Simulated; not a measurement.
**GaN (F-43m): H_i (antibonding, by N), q = +1**

How does the lattice of GaN (F-43m) respond to H_i (antibonding, by N) at charge +1, and which states lie at the filling edge? The model is a cell of 54 host atoms with 1 H put in.

Main program and level: unnamed code; plane-wave PAW DFT, r2SCAN; relaxation and single points of a defect supercell at fixed charge in a uniform background.

**1. The structure**

The cell holds 55 atoms: 27 Ga, 27 N and 1 H. Its edges and angles: a = 9.542 Å, b = 9.542 Å, c = 9.542 Å, α = 60.0°, β = 60.0°, γ = 60.0°. It derives from GaN (space group F-43m). Nearest the centre at fractional (0.461, 0.284, 0.461): H55 at 0.00 Å, N28 at 1.03 Å, Ga29 at 1.88 Å, Ga45 at 1.88 Å, Ga27 at 1.88 Å, N40 at 2.41 Å, N24 at 2.41 Å, N22 at 2.41 Å. The cell carries charge +1.

Structure file:

```xyz
55
Lattice="0.0000 6.7473 6.7473 6.7473 0.0000 6.7473 6.7473 6.7473 0.0000" Properties=species:S:1:pos:R:3 pbc="T T T"
Ga    0.0000    0.0000    0.0000
N     1.1245    1.1245    1.1245
Ga    2.2491    2.2491    0.0000
N     3.3736    3.3736    1.1245
Ga    4.4982    4.4982    0.0000
N     5.6227    5.6227    1.1245
Ga    2.2491    0.0000    2.2491
N     3.3736    1.1245    3.3736
Ga    4.4982    2.2491    2.2491
N     5.6227    3.3736    3.3736
Ga    6.7473    4.4982    2.2491
N     7.8718    5.6227    3.3736
Ga    4.4982    0.0000    4.4982
N     5.6227    1.1245    5.6227
Ga    6.7473    2.2491    4.4982
N     7.8718    3.3736    5.6227
Ga    8.9964    4.4982    4.4982
N    10.1209    5.6227    5.6227
Ga    0.0000    2.2491    2.2491
N     1.1245    3.3736    3.3736
Ga    2.2491    4.4982    2.2491
N     3.3736    5.6227    3.3736
Ga    4.4982    6.7473    2.2491
N     5.6227    7.8718    3.3736
Ga    2.2491    2.2491    4.4982
N     3.3736    3.3736    5.6227
Ga    4.4982    4.4982    4.4982
N     5.6227    5.6227    5.6227
Ga    6.7473    6.7473    4.4982
N     7.8718    7.8718    5.6227
Ga    4.4982    2.2491    6.7473
N     5.6227    3.3736    7.8718
Ga    6.7473    4.4982    6.7473
N     7.8718    5.6227    7.8718
Ga    8.9964    6.7473    6.7473
N    10.1209    7.8718    7.8718
Ga    0.0000    4.4982    4.4982
N     1.1245    5.6227    5.6227
Ga    2.2491    6.7473    4.4982
N     3.3736    7.8718    5.6227
Ga    4.4982    8.9964    4.4982
N     5.6227   10.1209    5.6227
Ga    2.2491    4.4982    6.7473
N     3.3736    5.6227    7.8718
Ga    4.4982    6.7473    6.7473
N     5.6227    7.8718    7.8718
Ga    6.7473    8.9964    6.7473
N     7.8718   10.1209    7.8718
Ga    4.4982    4.4982    8.9964
N     5.6227    5.6227   10.1209
Ga    6.7473    6.7473    8.9964
N     7.8718    7.8718   10.1209
Ga    8.9964    8.9964    8.9964
N    10.1209   10.1209   10.1209
H     5.0281    6.2174    5.0281
```

Known beforehand: the electronic dielectric constant, 6.00, and the static one, 10.56, computed on the host (DFPT, PBEsol, on the r2SCAN cell), and a cell off the functional's own equilibrium shifts the ionic part.

The cell's shortest repeat is 9.5 Å.

**2. Relaxation, r2SCAN**

Random displacements of about 0.05 Å break the site symmetry at the start, so that the relaxation can reach a distorted minimum if there is one. Forces are taken on a 2×2×2 shifted mesh. The cell holds 1 electron fewer than the neutral one, with a uniform background that keeps it neutral on the whole.

File qp1.relax/input.yaml:

```yaml
crystal:
  lattice:
    - [0.0, 6.74729083, 6.74729083]
    - [6.74729083, 0.0, 6.74729083]
    - [6.74729083, 6.74729083, 0.0]
  atoms:
    - { symbol: Ga, position: [0.0, 0.0, 0.0] }
    - { symbol: "N", position: [0.08333333, 0.08333333, 0.08333333] }
    - { symbol: Ga, position: [0.0, 0.0, 0.33333333] }
    - { symbol: "N", position: [0.08333333, 0.08333333, 0.41666667] }
    - { symbol: Ga, position: [0.0, 0.0, 0.66666667] }
    - { symbol: "N", position: [0.08333333, 0.08333333, 0.75] }
    - { symbol: Ga, position: [0.0, 0.33333333, 0.0] }
    - { symbol: "N", position: [0.08333333, 0.41666667, 0.08333333] }
    - { symbol: Ga, position: [0.0, 0.33333333, 0.33333333] }
    - { symbol: "N", position: [0.08333333, 0.41666667, 0.41666667] }
    - { symbol: Ga, position: [0.0, 0.33333333, 0.66666667] }
    - { symbol: "N", position: [0.08333333, 0.41666667, 0.75] }
    - { symbol: Ga, position: [0.0, 0.66666667, 0.0] }
    - { symbol: "N", position: [0.08333333, 0.75, 0.08333333] }
    - { symbol: Ga, position: [0.0, 0.66666667, 0.33333333] }
    - { symbol: "N", position: [0.08333333, 0.75, 0.41666667] }
    - { symbol: Ga, position: [0.0, 0.66666667, 0.66666667] }
    - { symbol: "N", position: [0.08333333, 0.75, 0.75] }
    - { symbol: Ga, position: [0.33333333, 0.0, 0.0] }
    - { symbol: "N", position: [0.41666667, 0.08333333, 0.08333333] }
    - { symbol: Ga, position: [0.33333333, 0.0, 0.33333333] }
    - { symbol: "N", position: [0.41666667, 0.08333333, 0.41666667] }
    - { symbol: Ga, position: [0.33333333, 0.0, 0.66666667] }
    - { symbol: "N", position: [0.41666667, 0.08333333, 0.75] }
    - { symbol: Ga, position: [0.33333333, 0.33333333, 0.0] }
    - { symbol: "N", position: [0.41666667, 0.41666667, 0.08333333] }
    - { symbol: Ga, position: [0.33333333, 0.33333333, 0.33333333] }
    - { symbol: "N", position: [0.41666667, 0.41666667, 0.41666667] }
    - { symbol: Ga, position: [0.33333333, 0.33333333, 0.66666667] }
    - { symbol: "N", position: [0.41666667, 0.41666667, 0.75] }
    - { symbol: Ga, position: [0.33333333, 0.66666667, 0.0] }
    - { symbol: "N", position: [0.41666667, 0.75, 0.08333333] }
    - { symbol: Ga, position: [0.33333333, 0.66666667, 0.33333333] }
    - { symbol: "N", position: [0.41666667, 0.75, 0.41666667] }
    - { symbol: Ga, position: [0.33333333, 0.66666667, 0.66666667] }
    - { symbol: "N", position: [0.41666667, 0.75, 0.75] }
    - { symbol: Ga, position: [0.66666667, 0.0, 0.0] }
    - { symbol: "N", position: [0.75, 0.08333333, 0.08333333] }
    - { symbol: Ga, position: [0.66666667, 0.0, 0.33333333] }
    - { symbol: "N", position: [0.75, 0.08333333, 0.41666667] }
    - { symbol: Ga, position: [0.66666667, 0.0, 0.66666667] }
    - { symbol: "N", position: [0.75, 0.08333333, 0.75] }
    - { symbol: Ga, position: [0.66666667, 0.33333333, 0.0] }
    - { symbol: "N", position: [0.75, 0.41666667, 0.08333333] }
    - { symbol: Ga, position: [0.66666667, 0.33333333, 0.33333333] }
    - { symbol: "N", position: [0.75, 0.41666667, 0.41666667] }
    - { symbol: Ga, position: [0.66666667, 0.33333333, 0.66666667] }
    - { symbol: "N", position: [0.75, 0.41666667, 0.75] }
    - { symbol: Ga, position: [0.66666667, 0.66666667, 0.0] }
    - { symbol: "N", position: [0.75, 0.75, 0.08333333] }
    - { symbol: Ga, position: [0.66666667, 0.66666667, 0.33333333] }
    - { symbol: "N", position: [0.75, 0.75, 0.41666667] }
    - { symbol: Ga, position: [0.66666667, 0.66666667, 0.66666667] }
    - { symbol: "N", position: [0.75, 0.75, 0.75] }
    - { symbol: H, position: [0.460735, 0.284462, 0.460735] }
  host:
    repeats: [3, 3, 3]
    atoms:
      - { symbol: Ga, position: [0.0, 0.0, 0.0] }
      - { symbol: "N", position: [0.25, 0.25, 0.25] }
total_charge: 1
basis:
  ecutwfc: 500
  xc_grid: 2
hamiltonian:
  xc: r2scan
  pseudopotentials: { kind: paw, paw: { folder: soft_1 } }
kpoints:
  mp_grid: { grid: [2, 2, 2], shift: [0.5, 0.5, 0.5] }
scf:
  occupations: { method: fixed }
  max_iter: 80
output:
  forces: true
  charged_corrections:
    epsilon: 6.0
    static_epsilon: 10.56
    defect_position: [0.460735, 0.284462, 0.460735]
relax:
  f_tol: 0.02
  max_steps: 80
  random_displacement: { amplitude: 0.05, seed: 88 }
checkpoint:
  write: "../qp1.relax.run"
  compress: false
  write_wavefunctions: true
  write_every: 100000
```

Launch:

```console
$ dft run input.yaml --threads 4 --pin off --max-ram 15073MiB --backend cpu --events-out ev --progress --plain --runs-dir out
```

Numbers of over 12 decimals in the logs are rounded to 6 here.

The program printed:

```text
[... repeated set-up lines and file paths are left out, and long positions are rounded to six places ...]
Engine: dft, aarch64-unknown-linux-gnu
Pseudopotentials: kind: paw
Pseudopotential: Ga, paw, valence charge 13, recommended cutoff 500 eV (meta_gga), soft_1/Ga.paw
Pseudopotential: N, paw, valence charge 5, recommended cutoff 500 eV (meta_gga), soft_1/N.paw
Pseudopotential: H, paw, valence charge 1, recommended cutoff 500 eV (meta_gga), soft_1/H.paw
Functional definition: r2SCAN
  parameter k0 = 0.174
  parameter k1 = 0.065
  parameter a1 = 4.9479
  exchange = r2scan_x(k0 = k0, k1 = k1, a1 = a1)
  correlation = r2scan_c
Crystal: 55 atoms, lattice volume = 614.353 Å³
Basis set: ecut = 500 eV, 15593 PW (Γ), exchange–correlation on 144×144×144 points (8 copies of the dense FFT grid, shifted against one another)
Bands: 298, of which v1, the nominal top of the filled ones, is band 243 counted from 1 (242 counted from 0)
Symmetry: 1 space group operations
k-points: 4 of 8 (time reversal used)
Non-local potential: Ga, projectors of the file, l = 0: 2, l = 1: 2, l = 2: 3, l = 3: 1
Non-local potential: N, projectors of the file, l = 0: 2, l = 1: 2, l = 2: 1
Non-local potential: H, projectors of the file, l = 0: 2, l = 1: 1
PAW form: soft (Blöchl's): semilocal exchange-correlation on the pseudo side does not see the compensation charge
PAW frozen core: Ga, regenerated for the run's functional (the file was generated under x = pbe(κ = 0.804, μ = 0.219515), c = pbe(β = 0.066725))
PAW frozen core: N, regenerated for the run's functional (the file was generated under x = pbe(κ = 0.804, μ = 0.219515), c = pbe(β = 0.066725))
PAW one-centre angular grid: Ga, 590 points (default); XC on 160 Gauss nodes
PAW one-centre angular grid: N, 302 points (default); XC on 160 Gauss nodes
PAW one-centre angular grid: H, 302 points (default); XC on 160 Gauss nodes
Initial density: superposition of atomic densities (chi_scale 0.1, normalization cell, long waves kept (reshape's long-wave potential 0.03 eV rms))
Initial wavefunctions: pseudopotential atomic-orbital guess
Functional: x = r2scan, c = r2scan; τ floored in thin density (d = 2e-4 eV/Å³)
SCF iter   1: F=—  HF=-112800.719938 eV  |F-HF|=—  |Δ(HF+E_count)|=         —  Δρ=1.23e-1  dr2=7.23e1  dr2_τ=7.80e0  ethr=3.10e-3  ⟨swp⟩=4.0  Hψ=3118  notcnv=0  defer=210
preconditioner: auto → Resta (q_TF=auto, 2.624 Å⁻¹)  ε∞=4.3  [insulator: Δε(μ)=3.263 eV  Ē_g=18.054 eV  n_scr=168 (ndim 8)  ℏωp=33.0 eV  f_vac=0.000  ε∞_Penn≈4.3]
SCF iter   2: F=—  HF=-112784.474088 eV  |F-HF|=—  |Δ(HF+E_count)|=    1.62e1  Δρ=5.38e-2  dr2=1.01e1  dr2_τ=1.03e0  ethr=3.10e-3  ⟨swp⟩=3.0  Hψ=2293  notcnv=0  defer=209
SCF iter   3: F=—  HF=-112785.118944 eV  |F-HF|=—  |Δ(HF+E_count)|=   6.45e-1  Δρ=1.83e-2  dr2=1.62e0  dr2_τ=1.10e-1  ethr=2.08e-3  ⟨swp⟩=2.0  Hψ=1311  notcnv=0  defer=206
SCF iter   4: F=—  HF=-112785.013057 eV  |F-HF|=—  |Δ(HF+E_count)|=   1.06e-1  Δρ=4.37e-3  dr2=7.30e-2  dr2_τ=5.44e-3  ethr=3.33e-4  ⟨swp⟩=3.2  Hψ=1973  notcnv=0  defer=212
SCF iter   5: F=—  HF=-112785.056208 eV  |F-HF|=—  |Δ(HF+E_count)|=   4.32e-2  Δρ=2.39e-3  dr2=3.31e-2  dr2_τ=5.21e-3  ethr=1.50e-5  ⟨swp⟩=3.0  Hψ=2614  notcnv=0  defer=210
SCF iter   6: F=—  HF=-112785.048826 eV  |F-HF|=—  |Δ(HF+E_count)|=   7.38e-3  Δρ=3.76e-4  dr2=8.58e-4  dr2_τ=4.85e-5  ethr=6.82e-6  ⟨swp⟩=3.0  Hψ=2301  notcnv=0  defer=212
SCF iter   7: F=—  HF=-112785.049051 eV  |F-HF|=—  |Δ(HF+E_count)|=   2.26e-4  Δρ=1.45e-4  dr2=8.47e-5  dr2_τ=1.20e-5  ethr=1.76e-7  ⟨swp⟩=2.5  Hψ=2066  notcnv=0  defer=212
SCF iter   8: F=—  HF=-112785.049073 eV  |F-HF|=—  |Δ(HF+E_count)|=   2.13e-5  Δρ=5.88e-5  dr2=1.81e-5  dr2_τ=9.16e-7  ethr=2.06e-9  ⟨swp⟩=5.0  Hψ=4732  notcnv=0
SCF iter   9: F=-112785.049078 eV  HF=-112785.049080 eV  |F-HF|=1.79e-6  |Δ(HF+E_count)|=   7.50e-6  Δρ=2.30e-5  dr2=2.76e-6  dr2_τ=3.45e-7  ethr=2.06e-9  ⟨swp⟩=4.0  Hψ=3833  notcnv=0
SCF 1 converged in 9 iterations: F = -112785.049078 eV  dr2 = 2.76e-6
  greatest PAW one-centre occupation: 0.995 electrons in one spin orbital (limit 2), on the Ga atom at site 26 (counted from 0), in its partial waves of l = 2
relax step   1: F+E_penalty+E_count = -112785.04907850 eV  Δ(F+E_penalty+E_count) = +0.000e0 eV  max|allowed force component| = 4.007e0 eV/Å  Δτ_max = 0.0000 Å  (9 SCF iters, dr2 threshold 1.00e-5 eV, accepted)
[... the SCF cycles and remarks between the steps are left out from here to the last step ...]
relax step   2: F+E_penalty+E_count = -112787.14731500 eV  Δ(F+E_penalty+E_count) = -2.098e0 eV  max|allowed force component| = 1.354e0 eV/Å  Δτ_max = 0.1502 Å  (6 SCF iters, dr2 threshold 1.00e-4 eV, accepted)
relax step   3: F+E_penalty+E_count = -112787.66354672 eV  Δ(F+E_penalty+E_count) = -5.162e-1 eV  max|allowed force component| = 2.408e-1 eV/Å  Δτ_max = 0.0778 Å  (6 SCF iters, dr2 threshold 1.00e-4 eV, accepted)
relax step   4: F+E_penalty+E_count = -112787.69028808 eV  Δ(F+E_penalty+E_count) = -2.674e-2 eV  max|allowed force component| = 1.246e-1 eV/Å  Δτ_max = 0.0276 Å  (6 SCF iters, dr2 threshold 3.62e-6 eV, accepted)
relax step   5: F+E_penalty+E_count = -112787.69809912 eV  Δ(F+E_penalty+E_count) = -7.811e-3 eV  max|allowed force component| = 3.767e-2 eV/Å  Δτ_max = 0.0552 Å  (6 SCF iters, dr2 threshold 9.70e-7 eV, accepted)
SCF iter   1: F=—  HF=-112787.698285 eV  |F-HF|=—  |Δ(HF+E_count)|=         —  Δρ=4.20e-4  dr2=5.62e-4  dr2_τ=1.45e-3  ethr=1.07e-6  ⟨swp⟩=5.0  Hψ=2928  notcnv=0  defer=212
SCF iter   2: F=—  HF=-112787.698481 eV  |F-HF|=—  |Δ(HF+E_count)|=   1.96e-4  Δρ=2.22e-4  dr2=1.48e-4  dr2_τ=5.82e-6  ethr=1.16e-7  ⟨swp⟩=2.0  Hψ=2210  notcnv=0  defer=208
SCF iter   3: F=—  HF=-112787.698479 eV  |F-HF|=—  |Δ(HF+E_count)|=   2.60e-6  Δρ=2.99e-5  dr2=3.94e-6  dr2_τ=4.95e-7  ethr=3.05e-8  ⟨swp⟩=3.0  Hψ=2015  notcnv=0  defer=199
SCF iter   4: F=—  HF=-112787.698427 eV  |F-HF|=—  |Δ(HF+E_count)|=   5.15e-5  Δρ=1.41e-5  dr2=8.90e-7  dr2_τ=1.11e-7  ethr=8.11e-10  ⟨swp⟩=3.0  Hψ=2069  notcnv=0  defer=199
SCF iter   5: F=—  HF=-112787.698427 eV  |F-HF|=—  |Δ(HF+E_count)|=   6.52e-8  Δρ=5.22e-6  dr2=1.44e-7  dr2_τ=1.45e-8  ethr=1.83e-10  ⟨swp⟩=2.2  Hψ=1966  notcnv=0  defer=199
SCF iter   6: F=-112787.698427 eV  HF=-112787.698427 eV  |F-HF|=6.21e-9  |Δ(HF+E_count)|=  4.51e-10  Δρ=1.59e-6  dr2=1.59e-8  dr2_τ=1.01e-9  ethr=2.06e-11  ⟨swp⟩=4.0  Hψ=3962  notcnv=0
SCF 6 converged in 6 iterations: F = -112787.698427 eV  dr2 = 1.59e-8
relax step   6: F+E_penalty+E_count = -112787.69842705 eV  Δ(F+E_penalty+E_count) = -3.279e-4 eV  max|allowed force component| = 1.932e-2 eV/Å  Δτ_max = 0.0081 Å  (6 SCF iters, accepted)
NSCF: frozen V_eff on 4 k-points
the band table was solved once a step of the walk had ended and its energy, with any forces and stress, was formed, with the checks that follow a solve (4658 applications of the Hamiltonian). They found nothing against the state; [...]
iter 1 solved again at ethr=3.27e-12 eV; its pass at ethr=3.10e-3 eV (dr2=1.59e-8 eV) is discarded
SCF iter   1: F=—  HF=-112787.698427 eV  |F-HF|=—  |Δ(HF+E_count)|=         —  Δρ=1.59e-6  dr2=1.59e-8  dr2_τ=1.01e-9  ethr=3.27e-12  ⟨swp⟩=2.0  Hψ=4270  notcnv=0
SCF iter   2: F=-112787.698427 eV  HF=-112787.698427 eV  |F-HF|=1.80e-9  |Δ(HF+E_count)|=  5.82e-11  Δρ=7.30e-7  dr2=3.49e-9  dr2_τ=3.13e-10  ethr=3.26e-12  ⟨swp⟩=3.2  Hψ=3153  notcnv=0
SCF 7 converged in 2 iterations: F = -112787.698427 eV  dr2 = 3.49e-9
NSCF: frozen V_eff on 4 k-points
the band table was solved once a step of the walk had ended and its energy, with any forces and stress, was formed, with the checks that follow a solve (3593 applications of the Hamiltonian). They found nothing against the state; [...]
SCF converged after 2 iterations
Free energy (F): -112787.698427 eV
Harris-Foulkes:  -112787.698427 eV  (|F-HF|=1.80e-9)
Internal energy: -112787.698427 eV  (E = F + TS)
E sigma→0 (E₀):  -112787.698427 eV
Fermi energy:    9.390308 eV
--- Per-component energies (eV) ---
  E_band       = -404.973598
  E_kinetic    = 6498.234951
  E_local      = -38146.593498  (includes V_loc(G=0)·N_el)
  E_nonlocal   = -1432.777356
  E_hartree    = 24229.326916
  E_xc         = -3128.654277
  E_vxc        = -3781.362089  (∫ρ·V_xc dr)
  E_paw        = -57818.220098  (= ΣΔE_a)
  E_vpaw       = -12207.273890  (= ΣTr[D̂ρ^β])
  E_aug_tail   = 0.000394  (compensation charges beyond the density's cutoff)
  E_vtau       = 206.144094  (kinetic-family band-sum trace: ∫τ·v_τ [+ j·A + Jᵃ·Aᵃ] dr)
  E_ewald      = -42970.584445
  E_core_change = -18.431014  (= ΣΔE_core)
  E_smearing   = -0.000000  (= −TS)
  E_closure    = 0.000000  (closes the sum)
  E_deformation_potential = 18.137281  (in the stress; not in F)
  Σ components = -112787.698427   (vs F -112787.698427, Δ=0.00e0)
--- Forces (eV/Å), atoms counted from 1 ---
  atom   1  Ga     0.00003411    -0.00047705     0.00014573
  atom   2  N      0.00004127     0.00018082     0.00009422
  [... 19 atoms left out ...]
  atom  22  N     -0.00089607     0.00168828    -0.00075784
  atom  23  Ga     0.00018726    -0.00050462     0.00292807
  atom  24  N      0.00009705     0.00233043    -0.00198994
  [... 2 atoms left out ...]
  atom  27  Ga     0.00058968     0.00237859     0.00072067
  atom  28  N      0.01537979    -0.01916656     0.01641550
  atom  29  Ga    -0.00145021     0.00041425    -0.00024666
  [... 10 atoms left out ...]
  atom  40  N     -0.00187819     0.00191583    -0.00037583
  atom  41  Ga     0.00019926    -0.00301301     0.00017953
  [... 3 atoms left out ...]
  atom  45  Ga    -0.00002335     0.00029312    -0.00196187
  [... 9 atoms left out ...]
  atom  55  H     -0.01832641     0.01773518    -0.01832777
  max |Σ_I F_I| component: 6.70e-3 eV/Å
--- Charged-cell corrections in eV (Makov–Payne, q = +1.000 e, ε = 10.560) ---
  F (periodic)     = -112787.698427  (uncorrected; the corrections below are reported, never added to it)
  E_corr1          = +0.231646  (monopole, q²α_M/2εL)
  F Makov-Payne    = -112787.466781  (F + E_corr1; no measured alignment; for a localised charge, not one spread in a band: unchecked)
  no potential alignment in this run, which stands beside a crystal: run the host's input off dft write-host-input, and read the two finished runs by dft place-levels (neither reads a slab, a wire or a sheet, whose cell leaves a vacuum)
--- Band table (eV) ---
  k-point 0: bands = ["-8.0919", "-7.1554", "-6.7557", "-6.6133", [... 290 left out ...] "18.9062", "19.0089", "19.6551", "20.0808"]
  k-point 1: bands = ["-8.0826", "-7.0106", "-6.8652", "-6.7322", [... 290 left out ...] "18.5209", "19.0890", "19.2037", "19.4471"]
  [... further k-points left out ...]
--- Relaxed structure (6 steps of the walk, 6 accepted, 0 SCFs on fresh bases) ---
  F+E_penalty+E_count = -112787.69842705 eV   max|allowed force component| = 1.932e-2 eV/Å
  atoms:
    - { symbol: Ga, position: [-0.001008, 0.000479, -0.000653] }
    - { symbol: N, position: [0.083174, 0.082351, 0.083524] }
    [... 19 atoms left out ...]
    - { symbol: N, position: [0.415188, 0.084958, 0.415544] }
    - { symbol: Ga, position: [0.330682, 0.001151, 0.666938] }
    - { symbol: N, position: [0.415188, 0.084950, 0.750025] }
    [... 2 atoms left out ...]
    - { symbol: Ga, position: [0.323465, 0.334086, 0.323832] }
    - { symbol: N, position: [0.422507, 0.397420, 0.422879] }
    - { symbol: Ga, position: [0.323491, 0.334079, 0.684286] }
    [... 10 atoms left out ...]
    - { symbol: N, position: [0.749679, 0.084954, 0.415537] }
    - { symbol: Ga, position: [0.666582, 0.001158, 0.666932] }
    [... 3 atoms left out ...]
    - { symbol: Ga, position: [0.683939, 0.334084, 0.323843] }
    [... 9 atoms left out ...]
    - { symbol: H, position: [0.466660, 0.264962, 0.466983] }
```

Elapsed: 6 min, on 4 threads of Arm Neoverse V1, shared host; peak memory 5.2 GiB.

Step by step:

```tsv
step	energy less that of the first step (eV)	largest force component (eV/Å)
1	0.0000	4.0070
2	-2.0982	1.3536
3	-2.6145	0.2408
4	-2.6412	0.1246
5	-2.6490	0.0377
6	-2.6493	0.0193
```

The atoms that moved most (Å, from the sites as typed, ahead of the random displacement, the mean shift of all atoms taken out):

```tsv
atom	dx	dy	dz	length
H55	-0.088	0.087	-0.088	0.151
Ga27	-0.057	-0.126	-0.057	0.150
Ga45	-0.057	0.057	0.126	0.150
Ga29	0.126	0.057	-0.057	0.149
N28	-0.086	0.086	-0.086	0.149
Ga33	0.034	-0.034	0.034	0.059
N16	-0.018	0.018	-0.012	0.029
N34	-0.018	0.012	-0.018	0.029
```

The largest force component ends at 0.0193 eV/Å, within the tolerance of 0.02 eV/Å. The energy fell by 2.65 eV, counted from the randomly displaced start.

Neighbours of H55 at the end:

```tsv
atom	distance (Å)
N28	1.032
Ga27	2.057
Ga45	2.058
Ga29	2.058
N22	2.315
N40	2.316
N24	2.316
Ga39	2.765
Ga23	2.766
Ga41	2.766
```

(Part 1 of 2 ends here.)

[Logs are printed without paths, hosts, clocks, repeated set-up lines and the standing remarks that a program may print on its own settings, such as how far it seeks lower states.]

[Hosts, paths, dates, database ids (printed as entryN), source tags and the programs' standing remarks are cut or masked in the printed files.]

[A defect's name tells the site on which it was built; relaxed atoms can leave that site.]

[For some hosts the program warned that the k-mesh of the response run may be too coarse for force constants and the static dielectric constant; such warnings are not shown here.]
